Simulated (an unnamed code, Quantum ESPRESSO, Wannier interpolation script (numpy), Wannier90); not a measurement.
# Berry curvature and Hall response of Fe, part 2 of 3

Wanted: a Wannier model of Fe with spin–orbit coupling, checked against the run, and its Hall response.

Quantum ESPRESSO and Wannier90; PBE, plane waves, spinors with spin–orbit coupling; Wannier interpolation.

So far. Step 2 (Self-consistent run): The run ends ferromagnetic, in the typed pattern.

## 7. Check of the interpolation

Level of this step: PBE plane-wave DFT on spinors with spin-orbit coupling, PseudoDojo norm-conserving fully relativistic potentials; Wannier interpolation (Wannier90).

Before any sum the model is held against the path.

File w.win:

```
(the same file with)
geninterp = true
```

Run with:

```sh
$ OMP_NUM_THREADS=1 postw90.x w > geninterp.out
```

The log of the run:

```text
[excerpt: banners, tables of k-points and intermediate centres left out]
                                    SYSTEM
                                    ------
                              Lattice Vectors (Ang)
                    a_1    -1.420163   1.420163   1.420163
                    a_2     1.420163  -1.420163   1.420163
                    a_3     1.420163   1.420163  -1.420163
                   Unit Cell Volume:      11.45710  (Ang^3)
                        Reciprocal-Space Vectors (Ang^-1)
                    b_1     0.000000   2.212135   2.212135
                    b_2     2.212135   0.000000   2.212135
                    b_3     2.212135   2.212135   0.000000
 *----------------------------------------------------------------------------*
 |   Site       Fractional Coordinate          Cartesian Coordinate (Ang)     |
 +----------------------------------------------------------------------------+
 | fe   1   0.00000   0.00000   0.00000   |    0.00000   0.00000   0.00000    |
 *----------------------------------------------------------------------------*
 *-------------------------------- POSTW90 -----------------------------------*
 |  Number of Wannier Functions               :                18             |
 |  Number of electrons per state             :                 1             |
 |  Scissor shift applied to conduction bands :             0.000             |
 |  Number of valence bands                   :       not defined             |
 |  Fermi energy (eV)                         :             0.000             |
 |  Output verbosity (1=low, 5=high)          :                 1             |
 |  Timing Level (1=low, 5=high)              :                 1             |
 |  Optimisation (0=memory, 3=speed)          :                 3             |
[... cut ...]
 |  Global interpolation k-points defined     :                 F             |
 *----------------------------------------------------------------------------*
 *----------------------------------------------------------------------------*
 *------------------------Generic Band Interpolation--------------------------*
 |  Compute Properties at given k-points      :                 T             |
 |  Calculate band gradients                  :                 F             |
 |  Write data into a single file             :                 T             |
 *----------------------------------------------------------------------------*
 *---------------------------------- K-MESH ----------------------------------*
 +----------------------------------------------------------------------------+
 |                    Distance to Nearest-Neighbour Shells                    |
 |                    ------------------------------------                    |
 |          Shell             Distance (Ang^-1)          Multiplicity         |
 |          -----             -----------------          ------------         |
 +----------------------------------------------------------------------------+
 | The b-vectors are chosen automatically                                     |
 | The following shells are used:                       1                     |
 +----------------------------------------------------------------------------+
 |                        Shell   # Nearest-Neighbours                        |
 |                        -----   --------------------                        |
 |                          1              12                                 |
 +----------------------------------------------------------------------------+
 | Completeness relation is fully satisfied [Eq. (B1), PRB 56, 12847 (1997)]  |
 +----------------------------------------------------------------------------+
 |                  b_k Vectors (Ang^-1) and Weights (Ang^2)                  |
 |                  ----------------------------------------                  |
 |            No.         b_k(x)      b_k(y)      b_k(z)        w_b           |
 |            ---        --------------------------------     --------        |
 +----------------------------------------------------------------------------+
 |                           b_k Directions (Ang^-1)                          |
 |                           -----------------------                          |
 |            No.           x           y           z                         |
 |            ---        --------------------------------                     |
 +----------------------------------------------------------------------------+
 Reading restart information from file w.chk :
 written on   at 22:04:51 ... done
 *---------------------------------------------------------------------------*
 |                      Generic Band Interpolation routines                  |
 *---------------------------------------------------------------------------*
 |                                All done.                                  |
 *---------------------------------------------------------------------------*
 All done: postw90 exiting
```

Hardware: 1 MPI rank of Arm Neoverse N1, shared host.

Wannier model against the run's bands. The electronic bands at the labelled points (eV, zero at the Fermi level; # counts the bands kept):

| point | #5 | #6 | #7 | #8 | #9 | #10 | #11 | #12 |
| --- | --- | --- | --- | --- | --- | --- | --- | --- |
| Γ | -2.29 | -1.15 | -1.14 | -0.28 | -0.26 | -0.23 | 1.85 | 1.85 |
| halfway | -1.87 | -1.14 | -0.62 | 0.08 | 0.11 | 0.21 | 1.06 | 2.80 |
| H | 0.06 | 0.10 | 0.13 | 2.43 | 2.47 | 2.50 | 10.82 | 10.84 |
| halfway | -1.88 | -1.32 | 0.06 | 0.23 | 0.83 | 2.61 | 5.83 | 6.97 |
| N | -1.07 | -0.94 | 0.36 | 0.49 | 0.51 | 1.69 | 2.12 | 2.79 |
| halfway | -1.31 | -1.10 | -1.07 | -0.92 | -0.58 | 1.10 | 1.50 | 1.94 |
| Γ | -2.29 | -1.15 | -1.14 | -0.28 | -0.26 | -0.23 | 1.85 | 1.85 |
| halfway | -1.24 | -1.22 | -1.11 | -1.09 | 0.03 | 1.80 | 1.83 | 2.14 |
| P | -1.79 | -1.78 | -0.92 | -0.92 | 2.15 | 2.15 | 9.37 | 9.38 |
| halfway | -1.77 | -1.34 | -0.59 | -0.58 | 1.79 | 1.81 | 8.80 | 8.83 |
| H | 0.06 | 0.10 | 0.13 | 2.43 | 2.47 | 2.50 | 10.82 | 10.84 |

The same for DFT:

| point | #5 | #6 | #7 | #8 | #9 | #10 | #11 | #12 |
| --- | --- | --- | --- | --- | --- | --- | --- | --- |
| Γ | -2.29 | -1.15 | -1.14 | -0.28 | -0.26 | -0.23 | 1.85 | 1.85 |
| H | 0.06 | 0.10 | 0.13 | 2.43 | 2.47 | 2.50 | 9.71 | 9.75 |
| N | -1.07 | -0.94 | 0.36 | 0.51 | 0.54 | 1.69 | 2.12 | 2.77 |
| Γ | -2.29 | -1.15 | -1.14 | -0.28 | -0.26 | -0.23 | 1.85 | 1.85 |
| P | -1.76 | -1.76 | -0.91 | -0.91 | 2.17 | 2.17 | 8.57 | 8.60 |
| H | 0.06 | 0.10 | 0.13 | 2.43 | 2.47 | 2.50 | 9.71 | 9.75 |

Read from the output:

* miss along the path near the Fermi energy, r.m.s.: 0.0071 eV
* miss along the path near the Fermi energy, largest: 0.0553 eV

## 8. Hall conductivity by postw90

postw90 sums the same curvature point by point at zero temperature, here on a coarse mesh as a check of size and sign.

File w.win:

```
(the same file with)
berry = true
berry_task = ahc
berry_kmesh = 63 63 63
berry_curv_adpt_kmesh = 3
berry_curv_adpt_kmesh_thresh = 100
fermi_energy_min = 17.3379
fermi_energy_max = 19.3379
fermi_energy_step = 0.1
```

Run with:

```sh
$ OMP_NUM_THREADS=1 mpirun -n 16 postw90.x w > ahc.out
```

The log of the run:

```text
[excerpt: banners, tables of k-points and intermediate centres left out]
                                    SYSTEM
                                    ------
                              Lattice Vectors (Ang)
                    a_1    -1.420163   1.420163   1.420163
                    a_2     1.420163  -1.420163   1.420163
                    a_3     1.420163   1.420163  -1.420163
                   Unit Cell Volume:      11.45710  (Ang^3)
                        Reciprocal-Space Vectors (Ang^-1)
                    b_1     0.000000   2.212135   2.212135
                    b_2     2.212135   0.000000   2.212135
                    b_3     2.212135   2.212135   0.000000
 *----------------------------------------------------------------------------*
 |   Site       Fractional Coordinate          Cartesian Coordinate (Ang)     |
 +----------------------------------------------------------------------------+
 | fe   1   0.00000   0.00000   0.00000   |    0.00000   0.00000   0.00000    |
 *----------------------------------------------------------------------------*
 *-------------------------------- POSTW90 -----------------------------------*
 |  Number of Wannier Functions               :                18             |
 |  Number of electrons per state             :                 1             |
 |  Scissor shift applied to conduction bands :             0.000             |
 |  Number of valence bands                   :       not defined             |
 |  Fermi energy     :      21 steps from   17.338 to   19.338 eV             |
 |  Output verbosity (1=low, 5=high)          :                 1             |
 |  Timing Level (1=low, 5=high)              :                 1             |
 |  Optimisation (0=memory, 3=speed)          :                 3             |
[... cut ...]
 ==========     5.0114     5.0114  -559.8009
 Fermi energy (ev):   18.3379
  Points triggering refinement:  192( 0.08%)
 AHC (S/cm)       x          y          z
 ==========     0.1531     0.1531  -720.2998
 Fermi energy (ev):   18.4379
  Points triggering refinement:  152( 0.06%)
 AHC (S/cm)       x          y          z
 ==========    -0.4902    -0.4902  -547.6129
 Fermi energy (ev):   18.5379
  Points triggering refinement:  120( 0.05%)
 AHC (S/cm)       x          y          z
 ==========     0.2190     0.2190  -529.6614
 Fermi energy (ev):   18.6379
  Points triggering refinement:  112( 0.04%)
 AHC (S/cm)       x          y          z
 ==========    -0.6976    -0.6976  -583.7322
 Fermi energy (ev):   18.7379
  Points triggering refinement:   64( 0.03%)
 AHC (S/cm)       x          y          z
 ==========     0.5524     0.5524  -456.2761
 Fermi energy (ev):   18.8379
  Points triggering refinement:   40( 0.02%)
 AHC (S/cm)       x          y          z
 ==========    -0.3989    -0.3989  -400.4475
 Fermi energy (ev):   18.9379
  Points triggering refinement:   40( 0.02%)
 AHC (S/cm)       x          y          z
 ==========    -0.3204    -0.3204  -394.5086
 Fermi energy (ev):   19.0379
  Points triggering refinement:   16( 0.01%)
 AHC (S/cm)       x          y          z
 ==========    -0.0055    -0.0055  -379.1798
 Fermi energy (ev):   19.1379
  Points triggering refinement:    8( 0.00%)
 AHC (S/cm)       x          y          z
 ==========    -0.0075    -0.0075  -344.1001
 Fermi energy (ev):   19.2379
  Points triggering refinement:   40( 0.02%)
 AHC (S/cm)       x          y          z
 ==========    -0.2602    -0.2602  -340.5988
 Fermi energy (ev):   19.3379
  Points triggering refinement:   80( 0.03%)
 AHC (S/cm)       x          y          z
 ==========    -0.7331    -0.7331  -298.6276
 All done: postw90 exiting
```

T = 0 K, mesh [63, 63, 63]. Anomalous Hall conductivity against shift of the Fermi energy, zero at the Fermi energy typed for the model:

| shift of the Fermi energy (eV) | yz = zx (S/cm) | xy (S/cm) |
| --- | --- | --- |
| -1.000 | -12.3 | -1189 |
| -0.900 | -8.9 | 95.2 |
| -0.800 | 0.9 | 388 |
| -0.700 | 5.4 | 327 |
| -0.600 | 1.1 | 26.4 |
| -0.500 | -1.1 | -140 |
| -0.400 | -1.1 | -319 |
| -0.300 | 1.5 | -699 |
| -0.200 | 0 | -560 |
| -0.100 | 5 | -560 |
| 0.000 | 0.2 | -720 |
| 0.100 | -0.5 | -548 |
| 0.200 | 0.2 | -530 |
| 0.300 | -0.7 | -584 |
| 0.400 | 0.6 | -456 |
| 0.500 | -0.4 | -400 |
| 0.600 | -0.3 | -394 |
| 0.700 | 0 | -379 |
| 0.800 | 0 | -344 |
| 0.900 | -0.3 | -341 |
| 1.000 | -0.7 | -299 |

The scan is centred on the Fermi energy typed for the model. At zero temperature and on this coarse mesh it is a rough check: at zero shift it gives (0, 0, -720) S/cm, and the dense sum at 300 K, made further on, gives (0, 0, -715).

## 9. Orbital magnetisation by postw90

The orbital magnetisation comes from the same model with one more set of matrix elements.

File w.win:

```
(the same file with)
berry = true
berry_task = morb
berry_kmesh = 77 77 77
fermi_energy = 18.3379
```

Run with:

```sh
$ OMP_NUM_THREADS=1 mpirun -n 16 postw90.x w > morb.out
```

The log of the run:

```text
[excerpt: banners, tables of k-points and intermediate centres left out]
                                    SYSTEM
                                    ------
                              Lattice Vectors (Ang)
                    a_1    -1.420163   1.420163   1.420163
                    a_2     1.420163  -1.420163   1.420163
                    a_3     1.420163   1.420163  -1.420163
                   Unit Cell Volume:      11.45710  (Ang^3)
                        Reciprocal-Space Vectors (Ang^-1)
                    b_1     0.000000   2.212135   2.212135
                    b_2     2.212135   0.000000   2.212135
                    b_3     2.212135   2.212135   0.000000
 *----------------------------------------------------------------------------*
 |   Site       Fractional Coordinate          Cartesian Coordinate (Ang)     |
 +----------------------------------------------------------------------------+
 | fe   1   0.00000   0.00000   0.00000   |    0.00000   0.00000   0.00000    |
 *----------------------------------------------------------------------------*
 *-------------------------------- POSTW90 -----------------------------------*
 |  Number of Wannier Functions               :                18             |
 |  Number of electrons per state             :                 1             |
 |  Scissor shift applied to conduction bands :             0.000             |
 |  Number of valence bands                   :       not defined             |
 |  Fermi energy (eV)                         :            18.338             |
 |  Output verbosity (1=low, 5=high)          :                 1             |
 |  Timing Level (1=low, 5=high)              :                 1             |
 |  Optimisation (0=memory, 3=speed)          :                 3             |
[... cut ...]
 |  Upper eigenvalue for optical responses    :            22.007             |
 |  Using global smearing parameters                                          |
 |  Grid size                                 :    77 x  77 x  77             |
 |  Adaptive refinement                       :              none             |
 *----------------------------------------------------------------------------*
 *---------------------------------- K-MESH ----------------------------------*
 +----------------------------------------------------------------------------+
 |                    Distance to Nearest-Neighbour Shells                    |
 |                    ------------------------------------                    |
 |          Shell             Distance (Ang^-1)          Multiplicity         |
 |          -----             -----------------          ------------         |
 +----------------------------------------------------------------------------+
 | The b-vectors are chosen automatically                                     |
 | The following shells are used:                       1                     |
 +----------------------------------------------------------------------------+
 |                        Shell   # Nearest-Neighbours                        |
 |                        -----   --------------------                        |
 |                          1              12                                 |
 +----------------------------------------------------------------------------+
 | Completeness relation is fully satisfied [Eq. (B1), PRB 56, 12847 (1997)]  |
 +----------------------------------------------------------------------------+
 |                  b_k Vectors (Ang^-1) and Weights (Ang^2)                  |
 |                  ----------------------------------------                  |
 |            No.         b_k(x)      b_k(y)      b_k(z)        w_b           |
 |            ---        --------------------------------     --------        |
 +----------------------------------------------------------------------------+
 |                           b_k Directions (Ang^-1)                          |
 |                           -----------------------                          |
 |            No.           x           y           z                         |
 |            ---        --------------------------------                     |
 +----------------------------------------------------------------------------+
 Reading restart information from file w.chk :
 written on   at 22:04:51 ... done
 Reading overlaps from w.mmn in get_AA_R
 Reading overlaps from w.mmn in get_BB_R
 Reading uHu overlaps from w.uHu in get_CC_R
 Properties calculated in module  b e r r y
   * Orbital magnetization
 Interpolation grid: 77 77 77
 Fermi energy (ev) =   18.337900
 M_orb (bohr magn/cell)        x          y          z
 ======================     -0.0000000000    -0.0000000001    -0.0657908354
 All done: postw90 exiting
```

M_orb = (0.0000, 0.0000, -0.0658) μB a cell, in postw90's sign (it counts the electron's negative charge, so orbital angular momentum parallel to the spin gives a negative number along the spin axis). The atom-centred orbital moment of the model is 0.055 μB; the modern theory also counts itinerant currents.

[end of part 2 of 3]

[Logs and program files are shortened in this print: banners, set-up blocks, solver, clock and traceback lines can be left out without a mark of their own.]

[Logs are printed without paths, hosts, clocks, repeated set-up lines and the standing remarks that a program may print on its own settings, such as how far it seeks lower states.]

[Hosts, paths, dates, database ids (printed as entryN), source tags and the programs' standing remarks are cut or masked in the printed files.]

[Where a cell is said to come from a database of computed structures, the database is the Materials Project.]

[Lattice constants of own cells that a recipe calls measured were typed without a cited source.]

[This study's Quantum ESPRESSO runs used version 7.5.]
